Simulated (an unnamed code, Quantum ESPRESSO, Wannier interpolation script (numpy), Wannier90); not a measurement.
# NaBi: intrinsic spin Hall effect

Wanted: a Wannier model of NaBi with spin–orbit coupling and its spin Hall conductivity.

Program: the unnamed code. Level of theory: PBE, plane waves, spinors with spin–orbit coupling; Wannier interpolation. Results are calculated unless marked as measured.

## (1) Set-up

Symmetry: P4/mmm, No. 123, tetragonal system. The conventional cell has a = 3.405 Å, b = 3.405 Å, c = 4.867 Å, α = 90.00°, β = 90.00°, γ = 90.00°. Nearest to Na lie 4 Na at 3.41 Å and 8 Bi at 3.42 Å. Nearest to Bi lie 4 Bi at 3.41 Å and 8 Na at 3.42 Å. Farther neighbours are not listed.

The cell is taken from the Materials Project. The cell comes from a database of computed structures and need not be a phase that has been made.

## (2) Self-consistent run

A spin Hall current needs spin–orbit coupling here, so the states are spinors from the start. The run fixes the density and the energy scale for the windows of the Wannier step. A path through the zone is solved too, as a test for the model.

The input, input.yaml:

```yaml
crystal:
  lattice:
    - [3.40520362, 0.0, 0.0]
    - [0.0, 3.40520362, 0.0]
    - [0.0, 0.0, 4.86713862]
  atoms:
    - { symbol: Na, position: [0.5, 0.5, 0.5] }
    - { symbol: Bi, position: [0.0, 0.0, 0.0] }
kpoints:
  mp_grid: { grid: [6, 6, 5] }
  band_path:
    path:
      - [0.0, 0.0, 0.0]
      - [0.0, 0.5, 0.0]
      - [0.5, 0.5, 0.0]
      - [0.0, 0.0, 0.0]
      - [0.0, 0.0, 0.5]
      - [0.0, 0.5, 0.5]
    npoints: 15
scf:
  occupations: { method: fermi_dirac, width: 0.05 }
  n_extra_bands: 12
  max_iter: 120
  mixing: { preconditioner: kerker }
hamiltonian:
  xc: pbe
magnetization:
  noncollinear: true
  spin_orbit: true
output:
  write_bands: true
  eigenvalues: true
checkpoint:
  write: ck
accuracy: high
```

On the command line:

```
$ dft run input.yaml --threads 2 --pin off --max-ram 6144MiB --backend cpu --events-out ev --progress --plain --runs-dir out
```

Numbers of over 12 decimals in the logs are rounded to 6 here.

The program printed:

```text
scf.n_extra_bands = 12 over 24 filled bands (N_el = 24.0): the run solves 36 bands
Engine: dft, aarch64-unknown-linux-gnu
Pseudopotentials: kind: paw_fr
Pseudopotential: Na, paw_fr, valence charge 9, recommended cutoff 420 eV (normal), Na.paw#standard-fr
Pseudopotential: Bi, paw_fr, valence charge 15, recommended cutoff 420 eV (normal), Bi.paw#standard-fr
Functional definition: PBE
  parameter kappa = 0.804
  parameter beta = 0.066725
  exchange = pbe_x(kappa = kappa, mu = beta*pi^2/3)
  correlation = pbe_c(beta = beta)
non-collinear run that drives no moment, with spin-orbit: no starting moment large enough to seed its density (crystal.atoms[].spin), no starting occupations that ask for one, no magnetisation constraint and no magnetic field, so the semilocal B_xc is pinned to zero
Crystal: 2 atoms, lattice volume = 56.436 Å³
Basis set: ecut = 420 eV, 1093 PW (Γ)
Bands: 36, of which v1, the nominal top of the filled ones, is band 24 counted from 1 (23 counted from 0)
Symmetry: 16 space group operations + 16 with time reversal
Magnetic group: BNS 123.340 (UNI 1000), of the structure as read, at distance tolerance 3.8e-5 Å
k-points: 30 of 180
Projection manifold: j_resolved (fully-relativistic pseudo-atomic orbitals)
Non-local potential: Na, projectors of the file, l = 0: 3, l = 1: 4, l = 2: 2
Non-local potential: Bi, projectors of the file, l = 0: 2, l = 1: 4, l = 2: 4, l = 3: 4
PAW form: soft (Blöchl's): semilocal exchange-correlation on the pseudo side does not see the compensation charge
PAW one-centre angular grid: Na, 110 points (default); XC on 185 of its mesh's 2595 points in the sphere
PAW one-centre angular grid: Bi, 590 points (default); XC on 96 Gauss nodes
Initial density: superposition of atomic densities (chi_scale 0.1, normalization cell, long waves kept (reshape's long-wave potential 0.00 eV rms))
Initial wavefunctions: pseudopotential atomic-orbital guess
Functional: x = pbe(κ = 0.804, μ = 0.219515), c = pbe(β = 0.066725)
spin=Noncollinear: Kerker preconditioning applied to the charge; magnetization (m_x, m_y, m_z) channels mix plain (no charge-response kernel on spin).
SCF iter   1: F=—  HF=-13926.062204 eV  |F-HF|=—  |Δ(HF+E_count)|=         —  Δρ=4.11e-2  dr2=1.32e0  dr2_m=0.00e0 (ungated)  ethr=3.10e-3  |M|=0.00e0 ∫|m|=0.00e0 μB  |m|>n=0.0e0 m-floor=0.0e0 τ_xc=0.0e0  β_m=0.30  ⟨swp⟩=8.3  Hψ=2961  notcnv=0  defer=32
SCF iter   2: F=—  HF=-13925.801196 eV  |F-HF|=—  |Δ(HF+E_count)|=   2.61e-1  Δρ=2.77e-2  dr2=7.81e-1  dr2_m=0.00e0 (ungated)  ethr=3.10e-3  |M|=0.00e0 ∫|m|=0.00e0 μB  |m|>n=0.0e0 m-floor=0.0e0 τ_xc=0.0e0  β_m=0.62  ⟨swp⟩=2.0  Hψ=746  notcnv=0  defer=130
SCF iter   3: F=—  HF=-13925.505510 eV  |F-HF|=—  |Δ(HF+E_count)|=   2.96e-1  Δρ=5.68e-3  dr2=5.99e-2  dr2_m=0.00e0 (ungated)  ethr=3.10e-3  |M|=0.00e0 ∫|m|=0.00e0 μB  |m|>n=0.0e0 m-floor=0.0e0 τ_xc=0.0e0  β_m=0.76  ⟨swp⟩=2.9  Hψ=934  notcnv=0  defer=130
SCF iter   4: F=—  HF=-13925.481646 eV  |F-HF|=—  |Δ(HF+E_count)|=   2.39e-2  Δρ=1.90e-3  dr2=4.16e-3  dr2_m=0.00e0 (ungated)  ethr=2.49e-4  |M|=0.00e0 ∫|m|=0.00e0 μB  |m|>n=0.0e0 m-floor=0.0e0 τ_xc=0.0e0  β_m=0.88  ⟨swp⟩=2.5  Hψ=721  notcnv=0  defer=146
SCF iter   5: F=—  HF=-13925.480754 eV  |F-HF|=—  |Δ(HF+E_count)|=   8.91e-4  Δρ=6.37e-4  dr2=3.10e-4  dr2_m=0.00e0 (ungated)  ethr=1.73e-5  |M|=0.00e0 ∫|m|=0.00e0 μB  |m|>n=0.0e0 m-floor=0.0e0 τ_xc=0.0e0  β_m=0.94  ⟨swp⟩=1.9  Hψ=596  notcnv=0  defer=146
SCF iter   6: F=—  HF=-13925.480773 eV  |F-HF|=—  |Δ(HF+E_count)|=   1.90e-5  Δρ=1.38e-4  dr2=1.17e-5  dr2_m=0.00e0 (ungated)  ethr=1.29e-6  |M|=0.00e0 ∫|m|=0.00e0 μB  |m|>n=0.0e0 m-floor=0.0e0 τ_xc=0.0e0  β_m=0.97  ⟨swp⟩=2.5  Hψ=705  notcnv=0  defer=146
SCF iter   7: F=—  HF=-13925.480772 eV  |F-HF|=—  |Δ(HF+E_count)|=   1.47e-6  Δρ=4.58e-5  dr2=1.43e-6  dr2_m=0.00e0 (ungated)  ethr=4.88e-8  |M|=0.00e0 ∫|m|=0.00e0 μB  |m|>n=0.0e0 m-floor=0.0e0 τ_xc=0.0e0  β_m=0.99  ⟨swp⟩=3.0  Hψ=833  notcnv=0  defer=146
SCF iter   8: F=—  HF=-13925.480772 eV  |F-HF|=—  |Δ(HF+E_count)|=   3.97e-7  Δρ=1.37e-5  dr2=1.62e-7  dr2_m=0.00e0 (ungated)  ethr=5.98e-9  |M|=0.00e0 ∫|m|=0.00e0 μB  |m|>n=0.0e0 m-floor=0.0e0 τ_xc=0.0e0  β_m=0.99  ⟨swp⟩=2.0  Hψ=820  notcnv=0  defer=146
SCF iter   9: F=-13925.480772 eV  HF=-13925.480772 eV  |F-HF|=4.58e-10  |Δ(HF+E_count)|=   6.95e-8  Δρ=3.09e-6  dr2=7.12e-9  dr2_m=0.00e0 (ungated)  ethr=4.17e-10  |M|=0.00e0 ∫|m|=0.00e0 μB  |m|>n=0.0e0 m-floor=0.0e0 τ_xc=0.0e0  ⟨swp⟩=9.3  Hψ=2187  notcnv=0
SCF 1 converged in 9 iterations: F = -13925.480772 eV  dr2 = 7.12e-9
  greatest PAW one-centre occupation: 0.999 electrons in one spin orbital (limit 2), on the Na atom at site 0 (counted from 0), in its partial waves of l = 0
NSCF: frozen V_eff on 76 k-points
SCF converged after 9 iterations
Magnetization: |M| = 0.0000 μB,  M = (+0.0000, +0.0000, +0.0000) μB
Absolute magnetization: 0.0000 μB (∫|m|)
  site 0: m = (+0.0000, +0.0000, +0.0000) μB, |m| = 0.0000 μB  (R = 1.40 Å)
  site 1: m = (+0.0000, +0.0000, +0.0000) μB, |m| = 0.0000 μB  (R = 1.40 Å)
Free energy (F): -13925.480772 eV
Harris-Foulkes:  -13925.480772 eV  (|F-HF|=4.58e-10)
Internal energy: -13925.468087 eV  (E = F + TS)
E sigma→0 (E₀):  -13925.474430 eV
Entropy (-TS):   -0.012685 eV (-6.343 meV/atom)
Fermi energy:    7.803886 eV
--- Per-component energies (eV) ---
  E_band       = -317.117801
  E_kinetic    = 425.701651
  E_local      = -2782.336734  (includes V_loc(G=0)·N_el)
  E_nonlocal   = 674.918011
  E_hartree    = 943.461930
  E_xc         = -190.922777
  E_vxc        = -195.060653  (∫ρ·V_xc dr)
  E_paw        = -10969.194992  (= ΣΔE_a)
  E_vpaw       = -327.265617  (= ΣTr[D̂ρ^β])
  E_aug_tail   = -0.000425  (compensation charges beyond the density's cutoff)
  E_ewald      = -2027.094751
  E_smearing   = -0.012685  (= −TS)
  E_closure    = 0.000000  (closes the sum)
  Σ components = -13925.480772   (vs F -13925.480772, Δ=0.00e0)
--- Band table (eV; the first three rows and the last of 30) ---
  k-point 0: bands = [... 20 lower, 5.5171, 5.5171, 8.1931, 8.1931, 9.8776, 9.8776, 11.5263, 11.5263, ... 8 higher]
  k-point 1: bands = [... 20 lower, 4.5288, 4.5288, 9.3157, 9.3157, 10.4418, 10.4418, 11.6001, 11.6001, ... 8 higher]
  k-point 2: bands = [... 20 lower, 3.5759, 3.5759, 9.6703, 9.6703, 11.7290, 11.7290, 13.0037, 13.0037, ... 8 higher]
  k-point 29: bands = [... 20 lower, 4.5148, 4.5148, 6.0161, 6.0161, 7.8503, 7.8503, 10.7859, 10.7859, ... 8 higher]
```

Run time: 10 s. Hardware: 2 threads of Arm Neoverse V2, shared host; peak memory 0.51 GiB; 21 s of CPU time.

This step gave:

```
Fermi energy : 7.804 eV
```

The run, held to time reversal, converged; its Fermi energy lies at 7.80 eV on this program's zero.

## (3) The Wannier set

Hall sums need up to millions of k-points, far too many to solve directly. Wannier functions carry the Hamiltonian from a coarse mesh to any point. States in the frozen window are kept exactly on the mesh, and the wide outer window gives the s and p orbitals states to project on.

Trial orbitals: Na 3s, Na 3p, Bi 6s and Bi 6p (16 spinor functions). The windows are counted from the Fermi energy of the run before: outer to 26.8 eV above it, frozen to 3.0 eV.

input.yaml, the sections that differ from step 2:

```yaml
kpoints:
  mp_grid: { grid: [6, 6, 5] }
checkpoint:
  read: ck
output:
  wannier:
    kmesh: [4, 4, 3]
    projections:
      - { species: Na, l: s, shell: 3 }
      - { species: Na, l: p, shell: 3 }
      - { species: Bi, l: s, shell: 6 }
      - { species: Bi, l: p, shell: 6 }
    seedname: w
    disentanglement: { window: [-4.13, 34.65], frozen_window: [-4.13, 10.8] }
# crystal, scf, hamiltonian, magnetization, accuracy: as in step 2
```

The program printed:

```text
Na: the file doesn't list 3p, so it is added from the neutral free atom; the dataset's partial waves leave at most 1.8e-2 of an orbital's norm unspanned inside its sphere
[...]
Crystal: 2 atoms, lattice volume = 56.436 Å³
Basis set: ecut = 420 eV, 1093 PW (Γ)
Bands: 36, of which v1, the nominal top of the filled ones, is band 24 counted from 1 (23 counted from 0)
Symmetry: 16 space group operations + 16 with time reversal
[...]
k-points: 30 of 180
Projection manifold: j_resolved (fully-relativistic pseudo-atomic orbitals)
[...]
Stability of the state it starts from, as read at its close in the noncollinear treatment: not read negative (Ritz values of 1 − χ₀K, real part plus size of imaginary part, from 0.95 to 1.0, by its mixing steps under the symmetry group of the SCF that read it)
[...]
iter 1 solved again at ethr=9.99e-7 eV; its pass at ethr=3.10e-3 eV (dr2=2.40e-4 eV) is discarded
SCF iter   1: F=—  HF=-13925.480756 eV  |F-HF|=—  |Δ(HF+E_count)|=         —  Δρ=3.81e-6  dr2=8.63e-9  dr2_m=0.00e0 (ungated)  ethr=9.99e-7  |M|=0.00e0 ∫|m|=0.00e0 μB  |m|>n=0.0e0 m-floor=0.0e0 τ_xc=0.0e0  β_m=0.30  ⟨swp⟩=3.3  Hψ=4262  notcnv=0
eigensolver tolerance schedule: the retry pair's looser diagonalisation over-reported the residual by 27775.44 of it (diagonalisation noise at an unbounded share of the residual, at the tolerance the schedule requests for it); recorded, not acted on — ethr = c·dr2/N_el stays at c = 1.0e-1
SCF iter   2: F=—  HF=-13925.480772 eV  |F-HF|=—  |Δ(HF+E_count)|=   1.64e-5  Δρ=2.30e-6  dr2=4.83e-9  dr2_m=0.00e0 (ungated)  ethr=3.60e-11  |M|=0.00e0 ∫|m|=0.00e0 μB  |m|>n=0.0e0 m-floor=0.0e0 τ_xc=0.0e0  β_m=0.48  ⟨swp⟩=7.4  Hψ=2363  notcnv=0
SCF iter   3: F=-13925.480772 eV  HF=-13925.480772 eV  |F-HF|=2.76e-10  |Δ(HF+E_count)|=  4.58e-10  Δρ=1.46e-6  dr2=2.26e-9  dr2_m=0.00e0 (ungated)  ethr=2.01e-11  |M|=0.00e0 ∫|m|=0.00e0 μB  |m|>n=0.0e0 m-floor=0.0e0 τ_xc=0.0e0  ⟨swp⟩=1.0  Hψ=1202  notcnv=0
SCF 1 converged in 3 iterations: F = -13925.480772 eV  dr2 = 2.26e-9
[...]
NSCF: frozen V_eff on 15 k-points
WARN: eigensolver did not converge in 9 slots of this pass, the one above among them; of largest residual over every band (k=8): 2 band(s) unlocked (lowest unlocked band 34, counted from 0; max residual 1.45e-2 eV among the unlocked bands, 1.45e-2 eV over every band); of lowest unlocked band (k=0): band 34
the Wannier pass solved 15 of the 48 points of its mesh, and has the states at the others by symmetry: states obtained by the crystal's operations at points that were solved too leave a residual of 4.22e-13 eV (read by the count's bands and the next), within 1.11e-5 eV
[...]
SCF converged after 3 iterations
Magnetization: |M| = 0.0000 μB,  M = (+0.0000, +0.0000, +0.0000) μB
Absolute magnetization: 0.0000 μB (∫|m|)
  site 0: m = (+0.0000, +0.0000, +0.0000) μB, |m| = 0.0000 μB  (R = 1.40 Å)
  site 1: m = (+0.0000, +0.0000, +0.0000) μB, |m| = 0.0000 μB  (R = 1.40 Å)
Free energy (F): -13925.480772 eV
[...]
Internal energy: -13925.468087 eV  (E = F + TS)
E sigma→0 (E₀):  -13925.474430 eV
Entropy (-TS):   -0.012685 eV (-6.343 meV/atom)
Fermi energy:    7.803876 eV
[...]
--- Band table (eV; the first three rows and the last of 30) ---
  k-point 0: bands = [... 20 lower, 5.5171, 5.5171, 8.1931, 8.1931, 9.8776, 9.8776, 11.5263, 11.5263, ... 8 higher]
  k-point 1: bands = [... 20 lower, 4.5288, 4.5288, 9.3157, 9.3157, 10.4418, 10.4418, 11.6001, 11.6001, ... 8 higher]
  k-point 2: bands = [... 20 lower, 3.5759, 3.5759, 9.6703, 9.6703, 11.7290, 11.7290, 13.0037, 13.0037, ... 8 higher]
  k-point 29: bands = [... 20 lower, 4.5148, 4.5148, 6.0161, 6.0161, 7.8503, 7.8503, 10.7859, 10.7859, ... 8 higher]
```

Elapsed: 29 s, on 2 threads; peak memory 0.63 GiB.

The run warns that some states missed the solver's threshold; the test on the path below shows whether that reached the model.

The run wrote the overlaps, projections and energies for the next step.

## (4) Sums over the zone

Now the model is summed over the zone. Several meshes show the convergence; the finer ones use the symmetry of the state to skip equivalent points.

A script picks the subspace from the projections, lowers the spread by a short descent, and takes spin and orbital operators from the orthonormalised projections. Pairs of states closer than 0.02 eV are damped in the spin and orbital sums (the key broadening serves the optics alone). Meshes are rounded to multiples of the Wannier mesh, and the results are averaged over the point group, which imposes its zeros and equalities. The tops of the windows are set anew from the energies on the Wannier mesh. The key l_leaves_out drops the listed p shells from the orbital operator. 

The input, berry.in:

```
seed = w
model = projections
fermi_energy = 7.80389
temperature = 100
threads = 2
electrons = 6
meshes = 28 28 21  60 60 45  92 92 69
reduce_mesh = true
outer_window = -4.13 34.64
frozen_window = -4.13 10.80
subspace_iterations = 15
spread_steps = 150
start = atomic
l_leaves_out = 2  # p shells of the metals
broadening = 0.1
bands_file = bands.tsv
path = 0 0 0  0 0.5 0  0.5 0.5 0  0 0 0  0 0 0.5  0 0.5 0.5
check_window = 1.5
```

On the command line:

```
$ python berry.py berry.in
```

The program printed:

```text
Wannier interpolation of Berry-phase quantities

 bands 78, functions 16, k-points 48 (4 4 3), neighbours 6
 states in the outer window: 50 to 58; frozen: 6 to 10
 subspace: Omega_I = 24.0206 A^2 after 15 iterations; least singular value of the projections 7.05e-02; spread descent 23 steps; share on the trial orbitals 0.9651
 total spread 37.7279 A^2
   n      centre (A)                     spread (A^2)
   1    1.7026    1.7026    2.4336     2.9901
   2    1.7026    1.7026    2.4336     2.9901
   3    1.7026    1.7026    2.4336     2.6763
   4    1.7026    1.7026    2.4336     2.6763
   5    1.7026    1.7026    2.4336     2.5224
   6    1.7026    1.7026    2.4336     2.5224
[...]
sums are averaged over 32 operations of the point group (16 with time reversal)
 Fermi level of the model for 6 electrons at 100 K: 7.7419 eV (-62 meV from the typed one)

 bands on the path within 1.5 eV of the Fermi level: miss against the run's own, r.m.s. 133.9 meV, largest 515 meV (282 levels)
 model ready after 3 s

 anomalous Hall conductivity at the Fermi level (S/cm)
   mesh            T = 0: yz          zx          xy    |  T: yz          zx          xy       seconds   points summed
   28   28   21          0.0         0.0         0.0  |         0.0         0.0         0.0       2.9     16464
   60   60   45          0.0         0.0         0.0  |         0.0         0.0         0.0       2.5     13824
   92   92   69          0.0         0.0         0.0  |         0.0         0.0         0.0       7.9     44928
 mesh 28 28 21: spin Hall z:xy x:yz y:zx     111.9     300.4     258.7; orbital     912.0     161.9     785.6; Nernst   0.000   0.000   0.000
 mesh 60 60 45: spin Hall z:xy x:yz y:zx     108.0     298.7     256.7; orbital     912.2     160.8     786.0; Nernst   0.000   0.000   0.000
 mesh 92 92 69: spin Hall z:xy x:yz y:zx     104.5     297.8     257.3; orbital     906.8     159.5     783.3; Nernst   0.000   0.000   0.000
 largest part removed by the averaging on the shifted mesh 28 28 21 (noise of model and mesh): ahc 0, shc 2, ohc 10

 at the Fermi level, T = 100 K: states below 6.001, density of states 0.477 /eV a cell
[...]
plasma energies xx yy zz (eV):    6.635    6.635    3.026
[...]
spin Hall conductivity ((hbar/e) S/cm); rows current, columns field
   x         0.0        0.0        0.0
             0.0        0.0      297.8
             0.0     -257.3        0.0
   y         0.0        0.0     -297.8
             0.0        0.0        0.0
           257.3        0.0        0.0
   z         0.0      104.5        0.0
          -104.5        0.0        0.0
             0.0        0.0        0.0
 orbital (atom-centred) Hall conductivity ((hbar/e) S/cm); rows current, columns field
   x         0.0        0.0        0.0
             0.0        0.0      159.5
             0.0     -783.3        0.0
   y         0.0        0.0     -159.5
             0.0        0.0        0.0
           783.3        0.0        0.0
   z         0.0      906.8        0.0
          -906.8        0.0        0.0
             0.0        0.0        0.0
[...]
done after 16 s
```

It took 16 s on 2 threads; peak memory 0.2 GiB.

The model misses the run's bands near the Fermi energy by more than 50 meV r.m.s. or 400 meV, so its sums are not taken as properties.

Read from the output:

```
least singular value of the projections            : 0.07048
miss along the path near the Fermi energy, r.m.s.  : 0.1339 eV
miss along the path near the Fermi energy, largest : 0.5152 eV
```

[end of part 1 of 2]

[Logs and program files are shortened in this print: banners, set-up blocks, solver, clock and traceback lines can be left out without a mark of their own.]

[Logs are printed without paths, hosts, clocks, repeated set-up lines and the standing remarks that a program may print on its own settings, such as how far it seeks lower states.]

[Hosts, paths, dates, database ids (printed as entryN), source tags and the programs' standing remarks are cut or masked in the printed files.]

[Where a cell is said to come from a database of computed structures, the database is the Materials Project.]

[Lattice constants of own cells that a recipe calls measured were typed without a cited source.]

[This study's Quantum ESPRESSO runs used version 7.5.]
